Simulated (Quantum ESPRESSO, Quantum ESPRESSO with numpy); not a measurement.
**SrHfO3: polar coupling, polarons and model mobilities**

Estimate the carrier mobilities of SrHfO3 from masses, dielectric constants, phonons and deformation potentials. The cell was relaxed beforehand at this level; its volume lies 2.7 % under that of the starting entry.

Method: DFT PBEsol, scalar-relativistic, plane waves, GBRV ultrasoft pseudopotentials, in Quantum ESPRESSO 7.5.

### Step 1. The structure

It takes space group P4mm (No. 99, tetragonal). The conventional cell has a = 4.095 Å, b = 4.095 Å, c = 4.118 Å, α = 90.00°, β = 90.00°, γ = 90.00°. Nearest to Sr lie 12 O at 2.73 to 3.09 Å. Nearest to Hf lie 6 O at 2.02 to 2.10 Å. Nearest to O lie 2 Hf at 2.05 Å and 4 Sr at 2.73 to 3.09 Å. Nearest to O lie 2 Hf at 2.02 to 2.10 Å and 4 Sr at 2.90 Å. Farther neighbours and most contacts between anions are not listed.

### Step 2. Ground state

The self-consistent density of the unstrained cell, on which its band runs build.

The input, scf.in:

```
 &control
    calculation='scf',
    prefix='x',
    outdir='./tmp',
    pseudo_dir='./pseudo',
    tprnfor=.true.,
    tstress=.true.,
 /
 &system
    ibrav=0,
    nat=5,
    ntyp=3,
    ecutwfc=45.0,
    ecutrho=270.0,
    occupations='fixed',
    nbnd=22,
 /
 &electrons
    conv_thr=1.0d-12,
    mixing_beta=0.7,
    electron_maxstep=100,
 /
ATOMIC_SPECIES
 Sr     87.6200  Sr.upf
 Hf    178.4900  Hf.upf
 O      15.9990  O.upf
CELL_PARAMETERS angstrom
     4.095339992    0.000000000    0.000000000
     0.000000000    4.095339992    0.000000000
     0.000000000    0.000000000    4.117699578
ATOMIC_POSITIONS crystal
 Sr     0.500000000   0.500000000   0.527994514
 Hf     0.000000000   0.000000000   0.995553245
 O      0.500000000   0.000000000   0.967497038
 O      0.000000000   0.500000000   0.967497038
 O      0.000000000   0.000000000   0.485459165
K_POINTS automatic
 6 6 6 0 0 0
```

Run with:

```
OMP_NUM_THREADS=1 mpirun -n 4 pw.x -nk 4 -in scf.in > scf.out
```

Output:

```text
Program PWSCF v.7.5

     This program is part of the open-source Quantum ESPRESSO suite
     for quantum simulation of materials; please cite
         "P. Giannozzi et al., J. Phys.:Condens. Matter 21 395502 (2009);
         "P. Giannozzi et al., J. Phys.:Condens. Matter 29 465901 (2017);
         "P. Giannozzi et al., J. Chem. Phys. 152 154105 (2020);
     in publications or presentations arising from this work. More details at

     Message from routine setup:
[...]
Total force =     0.000007     Total SCF correction =     0.000000

     Computing stress (Cartesian axis) and pressure

     negative rho (up, down):  1.821E-01 0.000E+00
          total   stress  (Ry/bohr**3)                   (kbar)     P=        0.16
[...]
0.00000000   0.00000119   0.00000000            0.00        0.18        0.00
   0.00000000   0.00000000   0.00000094            0.00        0.00        0.14

     Writing all to output data dir ./tmp/x.save/ :
     XML data file, charge density, pseudopotentials, collected wavefunctions

   JOB DONE.
[key lines of the parts left out:]
!    total energy              =    -326.09394463 Ry
convergence has been achieved in  16 iterations
```

The job ended after 23 s (4 MPI ranks of Arm Neoverse V1, shared host; peak memory 0.15 GiB; 91 s of CPU time).

This step gave:

* free energy: -4436.7341 eV
* energy per atom: -887.3468 eV
* volume per atom: 13.81 Å³
* pressure: 0.01667 GPa
* gap on the ground-state mesh: 3.746 eV

At this level the gap is 3.75 eV on the k-mesh of the self-consistent run, which can miss the band edges.

### Step 3. Effective masses

The curvature is taken from levels at small steps around each extremum, in 13 directions and at two step lengths.

The input, bands.in:

```
 &control
  verbosity = 'high'
    calculation='bands',
    prefix='x',
    outdir='./tmp',
    pseudo_dir='./pseudo',
 /
 &system
  nbnd = 31
    ibrav=0,
    nat=5,
    ntyp=3,
    ecutwfc=45.0,
    ecutrho=270.0,
    occupations='fixed',
 /
 &electrons
  diago_full_acc = .true.
  diago_thr_init = 1.0d-9
    conv_thr=1.0d-12,
    mixing_beta=0.7,
    electron_maxstep=100,
 /
ATOMIC_SPECIES
 Sr     87.6200  Sr.upf
 Hf    178.4900  Hf.upf
 O      15.9990  O.upf
CELL_PARAMETERS angstrom
     4.095339992    0.000000000    0.000000000
     0.000000000    4.095339992    0.000000000
     0.000000000    0.000000000    4.117699578
ATOMIC_POSITIONS crystal
 Sr     0.500000000   0.500000000   0.527994514
 Hf     0.000000000   0.000000000   0.995553245
 O      0.500000000   0.000000000   0.967497038
 O      0.000000000   0.500000000   0.967497038
 O      0.000000000   0.000000000   0.485459165
K_POINTS crystal
 159
   0.000000000  0.000000000  0.000000000 1
   0.005214349  0.000000000  0.000000000 1
   0.000000000  0.005214349  0.000000000 1
   0.000000000  0.000000000  0.005242818 1
   0.003687101  0.003687101  0.000000000 1
   0.003687101 -0.003687101  0.000000000 1
   0.003687101  0.000000000  0.003707232 1
   0.003687101  0.000000000 -0.003707232 1
      [... 151 more points cut here ...]
```

Run with:

```
OMP_NUM_THREADS=1 mpirun -n 4 pw.x -nk 4 -in bands.in > bands.out
```

Output:

```text
[banner, memory and clock lines left out]
Program PWSCF v.7.5

     Atomic positions and unit cell read from directory:
     ./tmp/x.save/

     Message from routine setup:
     using ibrav=0 with symmetry is DISCOURAGED, use correct ibrav instead

     G-vector sticks info

     bravais-lattice index     =            0
     lattice parameter (alat)  =       7.7391  a.u.
     unit-cell volume          =     466.0486 (a.u.)^3
     number of atoms/cell      =            5
     number of atomic types    =            3
     number of electrons       =        40.00
[...]
14.4760  14.4875  18.0037  18.0351  18.0351  18.4452  18.4903

          k = 0.0000 0.0000 0.0052 (  2381 PWs)   bands (ev):

[...]
14.4760  14.4875  18.0036  18.0351  18.0351  18.4459  18.4895

     [... levels at further points cut ...]
          k = 0.0113-0.0113-0.0113 (  2385 PWs)   bands (ev):

[...]
-5.6999  -5.6993  -5.6311   7.2377   7.2803   7.2827   8.2074   8.2505
     8.2549   8.9673   8.9740   9.0336  13.0687  13.2569  13.2574  13.9064
    14.4811  14.4930  18.0001  18.0358  18.0360  18.4518  18.4968

     XML data file, pseudopotentials, collected wavefunctions
```

Run time: 35 s. Hardware: 4 MPI ranks; peak memory 0.11 GiB.

This step gave:

```yaml
gap: 3.746 eV
least_direct_gap_at_the_extrema: 4.027 eV
```

Principal masses from central differences at 0.008 and 0.03 1/Å; none where several bands meet, where no mass tensor could be fitted or where the gap at the point is too small for a parabola; 0.04 and 0.08 1/Å away from Γ, extrapolated to zero step, since the plane-wave count jumps with k. Band extrema:

```
      band  point    k1    k2   k3  valleys in the zone  degeneracy  E - E_VBM (eV)  direct gap there (eV)  m1 (m_e)  m2 (m_e)  m3 (m_e)  DOS mass of one valley (m_e)  conductivity mass (m_e)  non-parabolicity (1/eV)
conduction      Γ     0     0    0                    1           1           3.746                  4.027     0.405     0.405      2.08                         0.699                    0.554                        -
   valence      A  -0.5  -0.5  0.5                    1           2               0                   6.28         -         -         -                             -                        -                        -
   valence      Γ     0     0    0                    1           1         -0.2807                  4.027         -         -         -                             -                        -                        -
```

The refined gap is 3.746 eV, within a few meV of the value on the ground-state mesh. Spin–orbit coupling is left out, and with these heavy atoms it can move the edges and change the masses.

### Step 4. Linear response at Γ

Polar scattering is set by the two dielectric constants and the longitudinal optical modes, which linear response at the zone centre gives.

The input, ph.in:

```
phonons
 &inputph
    prefix='x',
    outdir='./tmp',
    fildyn='g.dyn',
    tr2_ph=1.0d-16,
    epsil=.true.,
 /
0.000000000 0.000000000 0.000000000
```

scf.in is that of step 2.

Run with:

```
OMP_NUM_THREADS=1 mpirun -n 4 ph.x -nk 4 -in ph.in > ph.out
```

Output:

```text
[banner, memory and clock lines left out]
Program PHONON v.7.5

     ./tmp/x.save/

     IMPORTANT: XC functional enforced from input :
     Exchange-correlation= PBESOL
                           (   1   4  10   8   0   0   0)
     Any further DFT definition will be discarded
     Please, verify this is what you really want

     G-vector sticks info

     Check: negative core charge=   -0.000002

     negative rho (up, down):  1.821E-01 0.000E+00
     Reading collected, re-writing distributed wavefunctions in ./tmp/

     Number and degeneracy of irreps per q-point
[...]
freq (   1-   1) =         -3.2  [cm-1]   --> A_1  G_1 D_1    I+R
     freq (   2-   3) =          5.7  [cm-1]   --> E    G_5 D_5    I+R
     freq (   4-   5) =         39.0  [cm-1]   --> E    G_5 D_5    I+R
     freq (   6-   6) =         74.6  [cm-1]   --> A_1  G_1 D_1    I+R
     freq (   7-   8) =        149.4  [cm-1]   --> E    G_5 D_5    I+R
     freq (   9-   9) =        163.5  [cm-1]   --> B_1  G_3 D_2    R
     freq (  10-  11) =        194.2  [cm-1]   --> E    G_5 D_5    I+R
     freq (  12-  12) =        203.7  [cm-1]   --> A_1  G_1 D_1    I+R
     freq (  13-  13) =        592.9  [cm-1]   --> A_1  G_1 D_1    I+R
     freq (  14-  15) =        595.3  [cm-1]   --> E    G_5 D_5    I+R
```

Run time: 14 min. Hardware: 4 MPI ranks; peak memory 0.16 GiB.

ε∞:

```
4.38 0.00 0.00
0.00 4.38 0.00
0.00 0.00 4.36
```

Born charge (rows field, columns displacement), before the sum rule (e), principal values of the symmetric part by kind of site:

```csv
atom,atoms with these values,low,middle,high,mean
Sr1,1,2.52,2.58,2.58,2.56
Hf2,1,5.63,5.67,5.67,5.65
O3,2,-4.55,-1.88,-1.82,-2.75
O5,1,-4.51,-1.83,-1.83,-2.73
```

In full for O5:

```
-1.83  0.00  0.00
 0.00 -1.83  0.00
 0.00  0.00 -4.51
```

Normalised displacements of the dynamical-matrix file; no sum rule. Modes at Γ, with each element's share of the kinetic energy:

```csv
mode,frequency (cm⁻¹),symmetry,Sr %,Hf %,O %
1,-3.2,A_1 G_1 D_1 I+R,28,57,15
2,5.7,E G_5 D_5 I+R,29,56,15
3,5.7,E G_5 D_5 I+R,29,56,15
4,39.0,E G_5 D_5 I+R,59,7,35
5,39.0,E G_5 D_5 I+R,59,7,35
6,74.6,A_1 G_1 D_1 I+R,64,9,27
7,149.4,E G_5 D_5 I+R,1,0,99
8,149.4,E G_5 D_5 I+R,1,0,99
9,163.5,B_1 G_3 D_2 R,0,0,100
10,194.2,E G_5 D_5 I+R,12,35,53
11,194.2,E G_5 D_5 I+R,12,35,53
12,203.7,A_1 G_1 D_1 I+R,8,32,60
13,592.9,A_1 G_1 D_1 I+R,0,2,98
14,595.3,E G_5 D_5 I+R,0,2,98
15,595.3,E G_5 D_5 I+R,0,2,98
```

Displacements in mode 5 (39.0 cm⁻¹), the largest set to 1:
```
Sr1  0.72 -0.33  0.00
Hf2 -0.17  0.08  0.00
O3  -0.40  0.33  0.00
O4  -0.71  0.18  0.00
O5  -1.00  0.46  0.00
```

Displacements in mode 11 (194.2 cm⁻¹), the largest set to 1:
```
Sr1  0.29 -0.16  0.00
Hf2 -0.35  0.19  0.00
O3   0.28 -0.54  0.00
O4   1.00 -0.15  0.00
O5   0.98 -0.53  0.00
```

The principal values of the ε∞ are 4.36, 4.38 and 4.38. Mean Born charge (rows field, columns displacement), before the sum rule: Sr1 2.56, Hf2 5.65, O3 -2.75, O5 -2.73 e.

### Step 5. dynmat.x

The dynamical matrix is diagonalised with the sum rule, and the modes' dipoles give the ionic part of the static constant.

The input, dynmat.in:

```
 &input
    fildyn='g.dyn',
    asr='simple',
    fileig='dynmat.eig',
    lperm=.true.,
 /
```

Run with:

```
dynmat.x -in dynmat.in > dynmat.out
```

Output:

```text
[banner, memory and clock lines left out]
Program DYNMAT v.7.5

     Reading Dynamical Matrix from file g.dyn
     ...Force constants read
     ...epsilon and Z* read
     A direction for q was not specified:TO-LO splitting will be absent

     Polarizability (A^3 units)
     multiply by 0.470732 for Clausius-Mossotti correction
        18.580221    0.000000    0.000000
         0.000000   18.580221    0.000000
         0.000000    0.000000   18.451679

     IR activities are in (D/A)^2/amu units

# mode   [cm-1]    [THz]      IR
    1     -0.00   -0.0000    0.0000
[...]
freq (    7) =       4.475840 [THz] =     149.297938 [cm-1]
[...]
freq (    8) =       4.475840 [THz] =     149.297938 [cm-1]
[...]
freq (    9) =       4.902259 [THz] =     163.521771 [cm-1]
[...]
freq (   14) =      17.844382 [THz] =     595.224528 [cm-1]
[...]
freq (   15) =      17.844382 [THz] =     595.224528 [cm-1]
[...]
( -0.004801   0.000000    -0.954998   0.000000    -0.000000   0.000000   )
 ( -0.004673   0.000000     0.203955   0.000000     0.000000   0.000000   )
 **************************************************************************
```

The job ended after 0.47 s (1 thread; peak memory 0.16 GiB).

Unit eigenvectors of the mass-weighted matrix after the sum rule; no LO-TO term. Modes at Γ, with each element's share of the kinetic energy:

| mode | frequency (cm⁻¹) | symmetry | Sr % | Hf % | O % |
| --- | --- | --- | --- | --- | --- |
| 1 | 0.0 | A_1 G_1 D_1 I+R | 28 | 57 | 15 |
| 2 | 0.0 | E G_5 D_5 I+R | 28 | 57 | 15 |
| 3 | 0.0 | E G_5 D_5 I+R | 28 | 57 | 15 |
| 4 | 38.8 | E G_5 D_5 I+R | 59 | 6 | 34 |
| 5 | 38.8 | E G_5 D_5 I+R | 59 | 6 | 34 |
| 6 | 74.6 | A_1 G_1 D_1 I+R | 64 | 9 | 27 |
| 7 | 149.3 | E G_5 D_5 I+R | 1 | 0 | 99 |
| 8 | 149.3 | E G_5 D_5 I+R | 1 | 0 | 99 |
| 9 | 163.5 | B_1 G_3 D_2 R | 0 | 0 | 100 |
| 10 | 194.2 | E G_5 D_5 I+R | 12 | 35 | 53 |
| 11 | 194.2 | E G_5 D_5 I+R | 12 | 35 | 53 |
| 12 | 203.7 | A_1 G_1 D_1 I+R | 8 | 32 | 60 |
| 13 | 592.9 | A_1 G_1 D_1 I+R | 0 | 2 | 98 |
| 14 | 595.2 | E G_5 D_5 I+R | 0 | 2 | 98 |
| 15 | 595.2 | E G_5 D_5 I+R | 0 | 2 | 98 |

Each mode apart, no LO-TO term. Lines of the infrared spectrum (strongest = 100):

| position (cm⁻¹) | lines merged | label | IR intensity, relative |
| --- | --- | --- | --- |
| 39 | 2 | E G_5 D_5 I+R | 50 |
| 75 | 1 | A_1 G_1 D_1 I+R | 20 |
| 149 | 2 | E G_5 D_5 I+R | 0.5 |
| 164 | 1 | B_1 G_3 D_2 R | 0.0 |
| 194 | 2 | E G_5 D_5 I+R | 68 |
| 204 | 1 | A_1 G_1 D_1 I+R | 38 |
| 593 | 1 | A_1 G_1 D_1 I+R | 49 |
| 595 | 2 | E G_5 D_5 I+R | 100 |

ε₀ (ions relaxed, fixed cell):

```
230.8   0.0   0.0
  0.0 230.8   0.0
  0.0   0.0  64.0
```

The highest mode in this list at Γ, 595.2 cm⁻¹, is mostly motion of O (98 % of the kinetic energy). The strongest infrared line lies at 595 cm⁻¹ (E G_5 D_5 I+R), followed by 194 (E G_5 D_5 I+R) and 39 (E G_5 D_5 I+R).

### Step 6. Zone-centre modes with the field of longitudinal waves

The input, dynmat.in:

```
 &input
    fildyn='g.dyn',
    asr='simple',
    fileig='dynmat.eig',
    q(1)=1.0,
    q(2)=0.0,
    q(3)=0.0,
 /
```

Run with:

```
dynmat.x -in dynmat.in > dynmat.out
```

Output:

```text
[banner, memory and clock lines left out]
Program DYNMAT v.7.5

     Reading Dynamical Matrix from file g.dyn
     ...Force constants read
     ...epsilon and Z* read

     Polarizability (A^3 units)
     multiply by 0.470732 for Clausius-Mossotti correction
        18.580221    0.000000    0.000000
         0.000000   18.580221    0.000000
         0.000000    0.000000   18.451679

     IR activities are in (D/A)^2/amu units

# mode   [cm-1]    [THz]      IR
    1     -0.00   -0.0000    0.0000
    2      0.00    0.0000    0.0000
    3      0.00    0.0000    0.0000
[...]
freq (    6) =       3.568028 [THz] =     119.016618 [cm-1]
[...]
freq (    7) =       4.475840 [THz] =     149.297938 [cm-1]
[...]
freq (    8) =       4.492346 [THz] =     149.848547 [cm-1]
[...]
freq (   14) =      17.844382 [THz] =     595.224528 [cm-1]
[...]
freq (   15) =      22.644778 [THz] =     755.348485 [cm-1]
[...]
( -0.066616   0.000000    -0.000000   0.000000     0.000000   0.000000   )
 ( -0.063895   0.000000     0.000000   0.000000     0.000000   0.000000   )
 **************************************************************************
```

Elapsed: 0.45 s, on 1 thread; peak memory 0.16 GiB.

### Step 7. Zone-centre modes with the field of longitudinal waves

The input, dynmat.in:

```
 &input
    fildyn='g.dyn',
    asr='simple',
    fileig='dynmat.eig',
    q(1)=0.0,
    q(2)=0.0,
    q(3)=1.0,
 /
```

Run with:

```
dynmat.x -in dynmat.in > dynmat.out
```

Output:

```text
[banner, memory and clock lines left out]
Program DYNMAT v.7.5

     Reading Dynamical Matrix from file g.dyn
     ...Force constants read
     ...epsilon and Z* read

     Polarizability (A^3 units)
     multiply by 0.470732 for Clausius-Mossotti correction
        18.580221    0.000000    0.000000
         0.000000   18.580221    0.000000
         0.000000    0.000000   18.451679

     IR activities are in (D/A)^2/amu units

# mode   [cm-1]    [THz]      IR
    1     -0.00   -0.0000    0.0000
    2     -0.00   -0.0000    0.0000
    3      0.00    0.0000    0.0000
[...]
freq (    6) =       3.754975 [THz] =     125.252481 [cm-1]
[...]
freq (    7) =       4.475840 [THz] =     149.297938 [cm-1]
[...]
freq (    8) =       4.475840 [THz] =     149.297938 [cm-1]
[...]
freq (   14) =      17.844382 [THz] =     595.224528 [cm-1]
[...]
freq (   15) =      22.537903 [THz] =     751.783518 [cm-1]
[...]
(  0.000000   0.000000     0.000000   0.000000     0.064503   0.000000   )
 (  0.000000   0.000000    -0.000000   0.000000     0.991695   0.000000   )
 **************************************************************************
```

Run time: 0.45 s. Hardware: 1 thread; peak memory 0.16 GiB.

### Step 8. Polaron and mobility models

The masses and dielectric data now enter closed formulas: Feynman's polaron for polar coupling.

This step: DFT PBEsol, scalar-relativistic, plane waves, GBRV ultrasoft pseudopotentials (Quantum ESPRESSO with numpy post-processing).

Numbers from this step:

| Item | Value |
| --- | --- |
| electron hydrogenic level | 0.246 meV, effective-mass donor or acceptor, conductivity mass and static constant |
| electron bohr radius | 167 Å |
| hole hydrogenic level | 0.812 meV, effective-mass donor or acceptor, conductivity mass and static constant |
| hole bohr radius | 50.6 Å |
| Wannier exciton binding | 303, 0.189 meV, with eps_inf and with eps_static |

Isotropic Froehlich model, one effective LO mode; binding, v, w, mass and radius near 0 K, while the mobility takes v and w at 300 K. Polarons, by row:

```csv
carrier,Froehlich alpha,alpha hw (meV),Feynman binding energy (meV),v,w,model mass v²/w² (band masses),radius (Å),Hellwarth mobility at 300 K (cm²/Vs)
electron,2.57,184,192,3.3,2.58,1.64,13.4,20.7
hole,5.64,404,450,4.41,1.91,5.32,3.64,1.2
```

Polar modes alone. Electron mobility, Hellwarth polaron against temperature:

| temperature (K) | electron mobility, Hellwarth polaron (cm²/Vs) |
| --- | --- |
| 100 | 2180 |
| 150 | 194 |
| 200 | 61.5 |
| 300 | 20.7 |
| 400 | 12.4 |
| 500 | 9.21 |
| 700 | 6.67 |

Polar modes alone. The hole mobility, Hellwarth polaron by temperature:

| temperature (K) | hole mobility, Hellwarth polaron (cm²/Vs) |
| --- | --- |
| 100 | 132 |
| 150 | 12.3 |
| 200 | 3.83 |
| 300 | 1.2 |
| 400 | 0.69 |
| 500 | 0.518 |
| 700 | 0.402 |

Formulas: α = (e²/4πε₀ħ)(1/ε∞ − 1/ε₀)√(m/2ħω) with the density-of-states mass of one valley; Feynman's variational v and w at temperature (Ōsaka), with Hellwarth's mobility on the conductivity mass; acoustic rate ∝ D² kT g(E)/C; Brooks–Herring impurities; elastic rates added at each energy, and the polar term solved with its in-scattering on Rode's ladder of energies E ± ħω; hydrogenic level 13.6 eV · m/ε₀² on the conductivity mass.

The models took:

| Property | Result |
| --- | --- |
| masses from | DFT PBEsol, scalar-relativistic, plane waves, GBRV ultrasoft pseudopotentials  |
| coupling from | DFT PBEsol, scalar-relativistic, plane waves, GBRV ultrasoft pseudopotentials  |
| ε∞ | 4.373  |
| ε static | 175.2  |
| LO energy | 71.63 meV, effective (Hellwarth-Biaggio B) |
| electron DOS mass | 0.699 m_e, one valley and band |
| electron conductivity mass | 0.554 m_e |
| electron valleys or bands | 1  |
| hole DOS mass | 3.36 m_e, one valley and band |
| hole conductivity mass | 1.83 m_e |
| hole valleys or bands | 2  |

### Step 9. Summary of results

```
electron polaron          : α = 2.57, binding 192 meV, Hellwarth mobility (polar modes) 20.7 cm²/Vs at 300 K
hole polaron              : α = 5.64, binding 450 meV, Hellwarth mobility (polar modes) 1.2 cm²/Vs at 300 K
electron hydrogenic level : 0.246 meV, effective-mass donor or acceptor, conductivity mass and static constant
electron bohr radius      : 167 Å
hole hydrogenic level     : 0.812 meV, effective-mass donor or acceptor, conductivity mass and static constant
hole bohr radius          : 50.6 Å
Wannier exciton binding   : 303, 0.189 meV, with eps_inf and with eps_static
```

What this shows: Both carriers couple with intermediate strength. No relaxation-time mobility is given for the electron: no elastic constants were obtained for the acoustic part. No relaxation-time mobility is given for the hole: its polar coupling is too strong for a scattering picture. The continuum model cannot tell whether a carrier traps itself on a few atoms, as holes do in many halides and oxides. The polaron radius of the hole lies under the size of the cell, where the continuum picture fails. The masses differ strongly by direction, which one averaged mobility hides. These are closed-form models on parabolic, isotropic bands, good for trends. They leave out intervalley, optical deformation and piezoelectric scattering, so where polar coupling is weak the mobilities can be several times too high, for holes up to ten times. Semilocal functionals usually give gaps that are too small, and light masses that are too light along with them. Spin–orbit coupling is left out, which can shift and split bands of the heavier elements.

[Launcher and loader lines and one remark on files are left out of these logs.]

[Logs are printed without paths, hosts, clocks, repeated set-up lines and the standing remarks that a program may print on its own settings, such as how far it seeks lower states.]

[Hosts, paths, dates, database ids (printed as entryN), source tags and the programs' standing remarks are cut or masked in the printed files.]
